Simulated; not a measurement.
# Bilayer SrPb2N2: surface electronic structure, part 2 of 3

How far below the vacuum do the levels of bilayer SrPb2N2 lie, and where along the normal do they sit? Spin–orbit coupling is left out of the bands unless a step names it.

DFT, LDA, plane-wave PAW, default files, scalar-relativistic.

So far, gap on the k-mesh (eV): step 2 (the crystal that the slab is cut from) 0.333.

### Step 4. Layer-resolved bands, DOS and potential

The main run: bands along the zone's path, each state's share in the top and middle regions, the DOS and the planar potential.

Contents of input.yaml:

```yaml
crystal:
  lattice:
    - [3.5824279516, 0.0, 0.0]
    - [-1.7912139758, 3.1024736133, 0.0]
    - [0.0, 0.0, 30.2923229587]
  atoms:
    - { symbol: Pb, position: [0.3333333333, 0.6666666667, 0.7341128038] }
    - { symbol: "N", position: [0.6666666667, 0.3333333333, 0.6931389524] }
    - { symbol: Sr, position: [0.0, 0.0, 0.6419047621] }
    - { symbol: "N", position: [0.3333333333, 0.6666666667, 0.5907868269] }
    - { symbol: Pb, position: [0.6666666667, 0.3333333333, 0.5500399294] }
    - { symbol: Pb, position: [0.3333333333, 0.6666666667, 0.4499600706] }
    - { symbol: "N", position: [0.6666666667, 0.3333333333, 0.4092131731] }
    - { symbol: Sr, position: [0.0, 0.0, 0.3580952379] }
    - { symbol: "N", position: [0.3333333333, 0.6666666667, 0.3068610476] }
    - { symbol: Pb, position: [0.6666666667, 0.3333333333, 0.2658871962] }
kpoints:
  mp_grid: { grid: [12, 12, 1] }
scf:
  occupations: { method: fermi_dirac, width: 0.02 }
  n_extra_bands: 12
hamiltonian:
  xc: lda
  pseudopotentials: { kind: paw }
output:
  forces: true
  write_potential: true
  volumetric_format: []
  efg: { contact_densities: true }
  dos:
    projected: true
    de: 0.05
    e_range: [-30, 12]
    method: { smearing: { sigma: 0.12, scheme: gaussian } }
  eigenstates:
    kpoints:
      - [0.33333333, 0.33333333, 0.0]
      - [0.31666667, 0.31666667, 0.0]
      - [0.3, 0.3, 0.0]
      - [0.28333333, 0.28333333, 0.0]
      - [0.26666667, 0.26666667, 0.0]
      - [0.25, 0.25, 0.0]
      # [... 40 more points ...]
      - [0.36666667, 0.26666667, 0.0]
      - [0.35, 0.3, 0.0]
    e_range: [-8.0, 6.0]
    unfold:
      supercell_matrix: [[1, 0, 0], [0, 1, 0], [0, 0, 1]]
      layers:
        axis: 3
        edges: [0.133841, 0.332478, 0.433409, 0.566591, 0.667522, 0.866159]
```

Started as:

```sh
> dft run input.yaml --threads 4 --pin off --max-ram 8192MiB --backend cpu --events-out ev --progress --plain --runs-dir out
```

Numbers of over 12 decimals in the logs are rounded to 6 here.

The program printed:

```text
[...]
Crystal: 10 atoms, lattice volume = 336.681 Å³
Basis set: ecut = 420 eV, 6467 PW (Γ)
Bands: 60, of which v1, the nominal top of the filled ones, is band 48 counted from 1 (47 counted from 0)
Symmetry: 12 space group operations
[...]
k-points: 19 of 144
[...]
SCF iter   1: F=—  HF=-54795.473446 eV  |F-HF|=—  |Δ(HF+E_count)|=         —  Δρ=9.38e-3  dr2=3.78e-1  ethr=1.77e-3  ⟨swp⟩=11.1  Hψ=6580  notcnv=0  defer=9
[...]
SCF iter   9: F=-54795.383476 eV  HF=-54795.383476 eV  |F-HF|=2.06e-8  |Δ(HF+E_count)|=   4.44e-8  Δρ=3.53e-6  dr2=4.66e-8  ethr=1.04e-10  ⟨swp⟩=22.1  Hψ=11850  notcnv=0
SCF 1 converged in 9 iterations: F = -54795.383476 eV  dr2 = 4.66e-8
[...]
SCF converged after 9 iterations
Free energy (F): -54795.383476 eV
[...]
Internal energy: -54795.383476 eV  (E = F + TS)
E sigma→0 (E₀):  -54795.383476 eV
Fermi energy:    4.388070 eV
[...]
--- Forces (eV/Å), atoms counted from 1 ---
  atom   1  Pb     0.00000000     0.00000000     0.12179075
  atom   2  N     -0.00000000    -0.00000000     0.01981959
  atom   3  Sr     0.00000000    -0.00000000     0.03973896
  atom   4  N      0.00000000     0.00000000     0.00686519
  atom   5  Pb     0.00000000     0.00000000    -0.00016286
  atom   6  Pb     0.00000000    -0.00000000     0.00016286
  atom   7  N      0.00000000    -0.00000000    -0.00686519
  atom   8  Sr    -0.00000000     0.00000000    -0.03973896
  atom   9  N     -0.00000000     0.00000000    -0.01981959
  atom  10  Pb    -0.00000000    -0.00000000    -0.12179075
  max |Σ_I F_I| component: 3.47e-18 eV/Å
[...]
atom   1  Pb V_zz =   -24.577679   η = 0.0000   by run symmetry: allowed
            electrostatic potential = -17473.390702 V   contact ρ = 16469039.944025 e/Å³
  atom   2  N  V_zz =    -1.991739   η = 0.0000   by run symmetry: allowed
            electrostatic potential = -512.290911 V   contact ρ = 1394.311799 e/Å³
  atom   3  Sr V_zz =    -1.203632   η = 0.0000   by run symmetry: allowed
            electrostatic potential = -5507.653560 V   contact ρ = 399269.472325 e/Å³
  atom   4  N  V_zz =    -1.741818   η = 0.0000   by run symmetry: allowed
            electrostatic potential = -512.335981 V   contact ρ = 1394.467568 e/Å³
  atom   5  Pb V_zz =   -23.206477   η = 0.0000   by run symmetry: allowed
            electrostatic potential = -17473.429897 V   contact ρ = 16469039.157954 e/Å³
  atom   6  Pb V_zz =   -23.206477   η = 0.0000   by run symmetry: allowed
            electrostatic potential = -17473.429897 V   contact ρ = 16469039.157954 e/Å³
  atom   7  N  V_zz =    -1.741818   η = 0.0000   by run symmetry: allowed
            electrostatic potential = -512.335981 V   contact ρ = 1394.467568 e/Å³
  atom   8  Sr V_zz =    -1.203632   η = 0.0000   by run symmetry: allowed
            electrostatic potential = -5507.653560 V   contact ρ = 399269.472325 e/Å³
  atom   9  N  V_zz =    -1.991739   η = 0.0000   by run symmetry: allowed
            electrostatic potential = -512.290911 V   contact ρ = 1394.311799 e/Å³
  atom  10  Pb V_zz =   -24.577679   η = 0.0000   by run symmetry: allowed
            electrostatic potential = -17473.390702 V   contact ρ = 16469039.944025 e/Å³
--- Band table (eV; the first three rows and the last of 19) ---
  k-point 0: bands = [... 44 lower, 3.0919, 3.0919, 3.3718, 3.9697, 4.7397, 5.2863, 5.4722, 7.6073, ... 8 higher]
  k-point 1: bands = [... 44 lower, 3.0135, 3.0487, 3.5198, 3.9995, 5.1864, 5.4996, 5.5811, 7.6923, ... 8 higher]
  k-point 2: bands = [... 44 lower, 2.8255, 3.1392, 3.4294, 3.8583, 5.7296, 6.0288, 6.1783, 7.4851, ... 8 higher]
  k-point 18: bands = [... 44 lower, 2.7039, 2.7039, 2.8105, 2.8105, 5.4986, 6.3891, 6.4274, 7.2184, ... 8 higher]
```

Elapsed: 18 s, on 4 threads of Intel Xeon at 2.60GHz (Ice Lake), shared host; peak memory 1.2 GiB.

This step gave:

```yaml
free_energy: -54795.3835 eV
fermi_energy: 4.388 eV
gap_on_the_k_mesh: 0.7402 eV
share_of_occupied_states_in_no_projected_shell: 0.0084 of the occupied states in the window
ionisation_potential_upper_face: 4.488 eV
upper_vacuum_level_less_the_lowest_empty_level_kohn_sham_affinity: 3.748 eV
ionisation_potential_lower_face: 4.488 eV
```

A(k,E), total over k along the path and E. Zero: valence-band maximum.

Ten even steps from '_' (0.0 eV⁻¹) to '@' (8.7 eV⁻¹), each cell a mean:
```
====::------==++####**++++++++**++--::..::--::::==----..--==
__..++****==--==++==--::--::----==--::::--::::....--::++::__
****++--==++**==::....::::::....::--==++--..______::==++++**
::::::::::--==..__________________::::::..::::----::..::--::
==----====----++--______________::----::....::::......::--==
__....::..______..==::______::==--..::::----::::------....__
....________________::--------..______....::----::::........
______________________......________________________________
__________________..............____________________________
__________..::::--::::::..::::::--::..::::....______________
--==++**++++++++----++##@@%%**++======----------------==----
==--::......::==%%%%%%@@@@@@%%######****++****++==----======
========--==****==**++::::::==**====++========++****==----==
==------****==----..____________----::----::::::::..--======
--====##==--::..__________________..--::--========++++==----
----::________________________________....::::::::..::------
____________________________________________________________
____________________________________________________________
____________________________________________________________
____________________________________________________________
______________..........::............______________________
______::--++====--------------------==++--..________________
```
Columns: k along the path (Å⁻¹) from 0 to 2.77; rows upwards: E (eV) from -7.31 to 4.86.

A(k,E), top over k along the path and E. Zero: valence-band maximum.

Values in eV⁻¹, 12 rows by 16 columns, each cell a mean:
```
0.68 1.05 1.12 0.66 1.20 0.81 0.70 0.74 0.99 0.53 0.49 0.79 0.57 0.71 1.01 0.70
0.78 0.54 0.54 0.94 0.25 0.08 0.06 0.06 0.14 0.70 0.73 0.34 0.28 0.31 0.44 0.78
0.93 0.82 0.86 0.84 0.82 0.22 0.03 0.04 0.59 0.80 0.71 0.21 0.11 0.27 0.78 0.91
0.04 0.03 0.02 0.02 0.06 0.68 0.78 0.82 0.33 0.06 0.14 0.71 0.79 0.67 0.08 0.04
0.02 0.02 0.02 0.02 0.06 0.16 0.31 0.21 0.11 0.06 0.03 0.03 0.03 0.02 0.02 0.02
0.60 0.69 0.80 0.80 0.72 0.87 1.23 1.05 0.88 0.70 0.68 0.55 0.47 0.50 0.54 0.56
0.66 0.48 0.51 0.86 1.34 1.42 1.21 1.29 1.29 1.16 1.02 1.06 1.02 0.95 0.74 0.69
0.98 1.02 1.26 0.89 0.49 0.08 0.03 0.03 0.28 0.65 0.74 0.89 0.94 0.98 0.94 0.90
0.54 0.37 0.06 0.04 0.02 0.01 0.01 0.01 0.01 0.05 0.13 0.14 0.22 0.22 0.41 0.53
0.02 0.01 0.01 0.01 0.01 0.01 0.01 0.01 0.01 0.01 0.01 0.01 0.01 0.01 0.01 0.02
0.01 0.01 0.01 0.01 0.01 0.01 0.01 0.01 0.01 0.01 0.01 0.01 0.01 0.01 0.01 0.01
0.08 0.15 0.54 0.76 0.87 0.71 0.73 0.70 0.80 0.80 0.66 0.17 0.08 0.07 0.07 0.08
```
Columns: k along the path (Å⁻¹) from 0 to 2.77; rows upwards: E (eV) from -7.31 to 4.86.

A(k,E), middle over k along the path and E. Zero: valence-band maximum.

Values in eV⁻¹, 12 rows by 16 columns, each cell a mean:
```
0.15 0.38 0.42 0.35 0.85 0.47 0.14 0.22 0.66 0.43 0.27 0.34 0.46 0.81 0.29 0.15
1.31 0.88 0.57 1.06 0.60 0.25 0.31 0.26 0.35 0.66 0.60 0.37 0.34 0.35 1.07 1.33
0.11 0.47 0.99 0.53 0.24 0.02 0.01 0.01 0.12 0.35 0.30 0.34 0.38 0.35 0.30 0.09
0.55 0.45 0.05 0.02 0.04 0.23 0.18 0.25 0.17 0.12 0.38 0.42 0.44 0.41 0.50 0.56
0.02 0.02 0.02 0.04 0.13 0.14 0.20 0.14 0.14 0.13 0.04 0.03 0.03 0.02 0.02 0.02
0.27 0.46 0.53 0.45 0.27 0.24 0.31 0.28 0.26 0.28 0.46 0.43 0.37 0.36 0.32 0.23
0.55 0.48 0.33 0.38 0.44 0.43 0.33 0.38 0.41 0.47 0.43 0.52 0.58 0.59 0.60 0.64
0.91 0.65 0.63 0.43 0.25 0.04 0.01 0.01 0.14 0.31 0.38 0.48 0.48 0.55 0.64 0.89
0.40 0.42 0.20 0.06 0.01 0.00 0.00 0.00 0.01 0.06 0.25 0.42 0.49 0.44 0.52 0.40
0.01 0.01 0.01 0.01 0.01 0.00 0.00 0.00 0.00 0.01 0.01 0.01 0.01 0.01 0.01 0.01
0.01 0.01 0.01 0.01 0.03 0.05 0.06 0.05 0.03 0.02 0.01 0.01 0.01 0.01 0.01 0.01
0.05 0.23 0.44 0.46 0.48 0.42 0.49 0.44 0.47 0.47 0.52 0.28 0.07 0.05 0.04 0.05
```
Columns: k along the path (Å⁻¹) from 0 to 2.77; rows upwards: E (eV) from -7.31 to 4.86.

Peaks of A(k,E) at the labelled points: for each region the eleven nearest the zero at most, each over 6 % of that point's highest, and the highest may be left out; weight and spread sum the levels within three half widths or 0.3 eV, so near peaks share levels. Peaks of the spectral function, the first 40 of 98 rows:

| point | weight on | E (eV) | A (1/eV) | weight near the peak | rms spread of levels (eV) |
| --- | --- | --- | --- | --- | --- |
| K | total | -3.21 | 6.794 | 2 | 0.101 |
| K | total | -3.01 | 6.794 | 2 | 0.101 |
| K | total | -2.49 | 13.54 | 4 | 0.106 |
| K | total | -2.27 | 13.25 | 4 | 0.106 |
| K | total | -1.29 | 15.18 | 4 | 0.053 |
| K | total | -1.19 | 15.16 | 4 | 0.053 |
| K | total | 1.51 | 6.232 | 1 | 0 |
| K | total | 2.41 | 11.24 | 2 | 0.019 |
| K | total | 3.23 | 13.96 | 5 | 0.108 |
| K | total | 3.35 | 10.08 | 5 | 0.108 |
| K | total | 3.47 | 13.85 | 5 | 0.108 |
| K | top | -3.89 | 1.215 | 0.454 | 0.083 |
| K | top | -3.71 | 1.928 | 0.454 | 0.083 |
| K | top | -3.21 | 2.077 | 0.508 | 0.098 |
| K | top | -3.01 | 1.354 | 0.508 | 0.098 |
| K | top | -2.27 | 5.059 | 0.842 | 0.044 |
| K | top | -1.19 | 4.689 | 0.926 | 0.046 |
| K | top | 2.41 | 5.262 | 0.944 | 0.019 |
| K | top | 3.23 | 1.756 | 0.903 | 0.108 |
| K | top | 3.47 | 4.086 | 0.903 | 0.108 |
| K | top | 4.59 | 4.059 | 0.656 | 0 |
| K | middle | -3.89 | 1.569 | 0.341 | 0.08 |
| K | middle | -3.71 | 0.796 | 0.341 | 0.08 |
| K | middle | -3.21 | 1.028 | 0.33 | 0.101 |
| K | middle | -3.01 | 1.235 | 0.33 | 0.101 |
| K | middle | -2.49 | 4.734 | 0.764 | 0.038 |
| K | middle | -1.29 | 3.939 | 0.757 | 0.044 |
| K | middle | 1.51 | 3.632 | 0.589 | 0 |
| K | middle | 3.23 | 4.867 | 1.543 | 0.093 |
| K | middle | 3.35 | 4.267 | 1.543 | 0.093 |
| K | middle | 3.45 | 2.736 | 1.543 | 0.093 |
| K | middle | 4.59 | 0.338 | 0.049 | 0 |
| Γ | total | -1.95 | 6.835 | 1 | 0 |
| Γ | total | -1.55 | 28.92 | 5 | 0.02 |
| Γ | total | -0.91 | 25.74 | 5 | 0.114 |
| Γ | total | -0.63 | 7.285 | 5 | 0.114 |
| Γ | total | -0.03 | 6.575 | 1 | 0 |
| Γ | total | 0.75 | 6.363 | 1 | 0 |
| Γ | total | 1.29 | 6.9 | 2 | 0.093 |
| Γ | total | 1.47 | 6.848 | 2 | 0.093 |

The DOS has structure finer than the step of the table below, so its rows give means over 1 eV, whole bins alone (the curve runs from -18.6 to 4.66 eV). Peaks (eV: height): total -16.1: 101; N 2p -7.4: 2.00, -3.0: 4.84, -2.1: 7.37, -1.2: 6.16; Pb 6p -3.0: 3.00, 2.4: 3.53, 3.7: 3.47, 4.5: 3.49; Pb 6s -12.6: 0.886, -7.4: 7.17, -1.0: 0.985; N 2s -16.5: 2.07, -12.3: 4.78, -11.7: 3.62, -7.2: 1.68.

The DOS by E, zero at the valence-band maximum; means over each step; 7 of 9 lines; values in states/eV/cell:

| E (eV) | total | N 2p | Pb 6p | Pb 6s | N 2s | Sr 5p | Sr 5s |
| --- | --- | --- | --- | --- | --- | --- | --- |
| -18 | 0 | 0 | 0 | 0 | 0 | 0 | 0 |
| -17 | 5.74 | 0.0191 | 0.130 | 0.0376 | 0.578 | 0 | 0.0317 |
| -16 | 42.0 | 0.311 | 0.197 | 0.0698 | 0.323 | 0 | 0.0903 |
| -15 | 4.30 | 0.0520 | 0.0179 | 0.00421 | 0.0210 | 0 | 0.0125 |
| -14 | 0.308 | 0.00548 | 0.0181 | 0.0565 | 0.139 | 0.0109 | 0.0594 |
| -13 | 2.35 | 0.0409 | 0.230 | 0.351 | 1.15 | 0.354 | 0.120 |
| -12 | 5.25 | 0.0490 | 0.611 | 0.312 | 3.37 | 0.462 | 0.0610 |
| -11 | 0.0953 | 6.3e-4 | 0.0104 | 0.00236 | 0.0649 | 0.00995 | 1.8e-4 |
| -10 | 0 | 0 | 0 | 0 | 0 | 0 | 0 |
| -9 | 1.3e-4 | 8.9e-6 | 3.5e-5 | 5.8e-5 | 2.7e-5 | 1.0e-6 | 8.6e-7 |
| -8 | 3.34 | 0.558 | 0.250 | 2.12 | 0.326 | 0.0261 | 0.0265 |
| -7 | 4.55 | 0.770 | 0.201 | 2.85 | 0.635 | 0.0376 | 0.0137 |
| -6 | 0.111 | 0.0173 | 0.00128 | 0.0646 | 0.0260 | 4.6e-4 | 3.8e-4 |
| -5 | 0 | 0 | 0 | 0 | 0 | 0 | 0 |
| -4 | 0.921 | 0.445 | 0.381 | 0.0215 | 0.0158 | 0.00532 | 0.0258 |
| -3 | 6.17 | 3.49 | 2.04 | 0.109 | 0.113 | 0.0808 | 0.163 |
| -2 | 8.40 | 6.12 | 1.53 | 0.151 | 0.0655 | 0.0776 | 0.152 |
| -1 | 7.53 | 4.77 | 1.54 | 0.729 | 0.0234 | 0.0673 | 0.109 |
| 0 | 0.978 | 0.672 | 0.100 | 0.139 | 0.00720 | 0.00606 | 0.0116 |
| 1 | 0.821 | 0.265 | 0.364 | 0.0561 | 0.0682 | 0.00642 | 0.0137 |
| 2 | 4.84 | 1.37 | 2.46 | 0.285 | 0.277 | 0.0270 | 0.0485 |
| 3 | 4.42 | 1.03 | 1.96 | 0.200 | 0.172 | 0.0150 | 0.0393 |
| 4 | 6.82 | 1.06 | 3.07 | 0.166 | 0.221 | 0.0170 | 0.122 |

Sums over each group's atoms; a table of it gives point samples, which can step over narrow peaks. DOS of the group against E, zero at the valence-band maximum; 7 of 16 lines; values in states/eV:

| E (eV) | other layers: N 2p | other layers: Pb 6p | other layers: Pb 6s | layer 2: N 2p | other layers: N 2s | layer 1: Pb 6s | layer 1: Pb 6p |
| --- | --- | --- | --- | --- | --- | --- | --- |
| -18 | 0 | 0 | 0 | 0 | 0 | 0 | 0 |
| -16 | 0.220 | 0.131 | 0.0432 | 0.0693 | 0.116 | 0.0141 | 0.0375 |
| -14 | 0.00234 | 0.00612 | 0.0306 | 7.1e-4 | 0.0702 | 0.00934 | 0.00199 |
| -12 | 0.0373 | 0.394 | 0.176 | 0.0124 | 2.16 | 0.0583 | 0.129 |
| -10 | 0 | 0 | 0 | 0 | 0 | 0 | 0 |
| -8 | 0.176 | 0.324 | 0.887 | 0.00619 | 0.355 | 0.0159 | 0.00112 |
| -6 | 4.8e-5 | 2.7e-6 | 1.9e-4 | 0 | 7.5e-5 | 0 | 0 |
| -4 | 0.0293 | 0.0260 | 6.6e-5 | 0.00666 | 4.7e-5 | 1.6e-5 | 0.00470 |
| -2 | 5.18 | 1.27 | 0.0911 | 1.70 | 0.0466 | 0.0360 | 0.433 |
| 0 | 0.532 | 0.0334 | 0.0999 | 0.0836 | 0.00925 | 0.00545 | 0.0200 |
| 2 | 0.908 | 1.72 | 0.242 | 0.491 | 0.211 | 0.0820 | 0.990 |
| 4 | 0.717 | 1.92 | 0.122 | 0.275 | 0.116 | 0.0395 | 0.839 |

Simulated valence spectra by photon energy, shown to 13 eV, since a deeper line would dwarf them at some energies; the 100 % can be that line's tail at the edge; this run's widths, added to any smearing of the DOS itself: Gaussian 0.45 eV, Lorentzian 0.1 eV plus 0.05 an eV of depth. The intensity by binding energy, zero at the valence-band maximum; values in % of the maximum within 13 eV:

| binding energy (eV) | 21.2 eV | 150 eV | 1486.7 eV | 9251.7 eV |
| --- | --- | --- | --- | --- |
| -1 | 1.23 | 1.59 | 2.29 | 1.50 |
| 0 | 13.3 | 12.1 | 5.86 | 6.72 |
| 1 | 87.4 | 73.9 | 28.4 | 40.2 |
| 2 | 99.7 | 86.4 | 24.4 | 26.2 |
| 3 | 65.7 | 55.2 | 24.8 | 29.2 |
| 4 | 9.86 | 9.04 | 7.90 | 7.49 |
| 5 | 1.86 | 3.48 | 6.18 | 4.62 |
| 6 | 2.19 | 6.13 | 10.4 | 9.89 |
| 7 | 13.6 | 35.3 | 46.0 | 62.3 |
| 8 | 10.8 | 25.0 | 39.5 | 52.3 |
| 9 | 1.29 | 6.86 | 15.0 | 10.7 |
| 10 | 0.509 | 8.51 | 18.2 | 9.83 |
| 11 | - | 23.6 | 33.3 | 16.1 |
| 12 | - | 94.7 | 91.7 | 42.8 |

Maxima picked by a test of local sharpness, so broad peaks and shoulders can be missing; peaks within 0.45 eV of a curve's cut are left out. Valence peaks, by row:

| photon energy (eV) | binding energy (eV) | height (% of the maximum within 13 eV) | main shell | its share (%) |
| --- | --- | --- | --- | --- |
| 21.2 | 7.461 | 22.07 | N 2p | 67.29 |
| 21.2 | 1.961 | 100 | N 2p | 89.42 |
| 21.2 | 1.211 | 90.86 | N 2p | 86.24 |
| 150 | 16.16 | 410.9 | Pb 5d | 88.53 |
| 150 | 12.21 | 100 | N 2s | 86.96 |
| 150 | 7.361 | 50.02 | N 2s | 49.7 |
| 150 | 1.961 | 86.66 | N 2p | 93.07 |
| 150 | 1.161 | 76.3 | N 2p | 92.68 |
| 1487 | 16.16 | 1905 | Pb 5d | 91.39 |
| 1487 | 12.36 | 100 | Pb 5d | 48.47 |
| 1487 | 7.461 | 68.67 | Pb 6s | 68.41 |
| 1487 | 3.011 | 24.89 | Pb 6p | 54 |
| 1487 | 2.161 | 24.82 | Pb 6p | 44.92 |
| 1487 | 1.111 | 29.23 | Pb 6p | 39.27 |
| 9252 | 16.16 | 937.1 | Pb 5d | 94.24 |
| 9252 | 12.41 | 48.65 | Pb 5d | 50.88 |
| 9252 | 7.461 | 100 | Pb 6s | 90.09 |
| 9252 | 3.011 | 29.3 | Pb 6p | 75.03 |
| 9252 | 2.161 | 26.79 | Pb 6p | 68.18 |
| 9252 | 1.111 | 41.08 | Pb 6s | 46.93 |

The planar mean, electrostatic potential oscillates, so the rows of the table below give means over windows of 1 Å about each position, cut where the curve ends. Its maxima inside the range that stand out by 2 % of the span (Å: eV): 10.0: -1.47, 11.8: -1.40, 15.1: 2.61, 18.5: -1.40, 20.3: -1.47. Its minima: 8.0: -10.4, 10.8: -18.8, 13.6: -10.4, 16.7: -10.4, 19.5: -18.8, 22.3: -10.4.

From the valence-band maximum. The planar mean, electrostatic potential by z; means over each step:

| z (Å) | planar mean, electrostatic potential (eV) |
| --- | --- |
| 0 | 4.49 |
| 1 | 4.49 |
| 2 | 4.49 |
| 3 | 4.49 |
| 4 | 4.49 |
| 5 | 4.46 |
| 6 | 4.14 |
| 7 | -0.216 |
| 8 | -9.61 |
| 9 | -6.03 |
| 10 | -4.46 |
| 11 | -14.3 |
| 12 | -3.22 |
| 13 | -7.61 |
| 14 | -7.99 |
| 15 | 1.64 |
| 16 | -4.92 |
| 17 | -8.99 |
| 18 | -4.09 |
| 19 | -10.3 |
| 20 | -8.44 |
| 21 | -4.56 |
| 22 | -9.35 |
| 23 | -3.64 |
| 24 | 3.75 |
| 25 | 4.43 |
| 26 | 4.48 |
| 27 | 4.49 |
| 28 | 4.49 |
| 29 | 4.49 |
| 30 | 4.49 |

[end of part 2 of 3]

[Logs are printed without paths, hosts, clocks, repeated set-up lines and the standing remarks that a program may print on its own settings, such as how far it seeks lower states.]

[Hosts, paths, dates, database ids (printed as entryN), source tags and the programs' standing remarks are cut or masked in the printed files.]

[Maps of the electrostatic potential energy from the program leave out the sawtooth potential of an applied field or a dipole correction, so their vacuum need not be flat; work functions include it.]
